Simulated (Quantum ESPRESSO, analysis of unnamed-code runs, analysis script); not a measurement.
# Calculated records

## Where N_O puts its levels in Al2O3 (R-3c) (Quantum ESPRESSO)

The cell holds 80 atoms: 32 Al, 47 O and 1 N. Its edges and angles: a = 10.292 Å, b = 10.292 Å, c = 10.292 Å, α = 55.4°, β = 55.4°, γ = 55.4°. It derives from Al2O3 (space group R-3c). Nearest the centre at fractional (0.625, 0.278, 0.472): N49 at 0.04 Å, Al2 at 1.91 Å, Al41 at 1.91 Å, Al53 at 1.99 Å, Al54 at 1.99 Å, O80 at 2.57 Å, O16 at 2.57 Å, O18 at 2.66 Å.

| Quantity | Value |
| --- | --- |
| method | Quantum ESPRESSO plane-wave DFT, PBEsol, GBRV 1.5 PBEsol potentials; relaxation of all atoms of a defect supercell (and 2 further levels or steps) |
| program | Quantum ESPRESSO 7.5 and analysis script |
| settings of one run | k points one point (1/4, 1/4, 1/4), cutoff 544.228 eV, 196 bands, valence Al: 3.0, O: 6.0, N: 5.0 e, potential kinds Al: us, O: us, N: us, pp set GBRV 1.5 PBEsol, ecut scale 0.9, cell from relaxed with Quantum ESPRESSO at this level in an earlier run |
| cost | 4 runs, 20 min in all on 4 MPI ranks of Arm Neoverse V1, shared host (the runs of this entry) |
| notes | The program’s warnings: the system is metallic, specify occupations. What this leaves open: one k-point off the zone centre stands for the whole zone; PBEsol makes the gap too small and tends to spread out bound carriers. |
| gap of the host | 5.99 eV |
| level (plus 1/0) | 0.45 eV above the valence top |
| level (0/minus 1) | 1.75 eV above the valence top |
| formation energy at charge plus 1, Fermi level at the valence top, the exchanged atoms from their elements | 5.08 eV |
| formation energy at charge 0, Fermi level at the valence top, the exchanged atoms from their elements | 5.53 eV |
| formation energy at charge minus 1, Fermi level at the valence top, the exchanged atoms from their elements | 7.28 eV |

With Quantum ESPRESSO, N_O has (+1/0) at 0.45 and (0/−1) at 1.75 eV above the valence top, in a gap of 5.99 eV (charges −1 to +1 were run). The largest correction, 0.231 eV at charge −1, is 0.227 eV from the point charge and 0.004 eV from the shift.

[Hosts, paths, dates, database ids (printed as entryN), source tags and the programs' standing remarks are cut or masked in the printed files.]
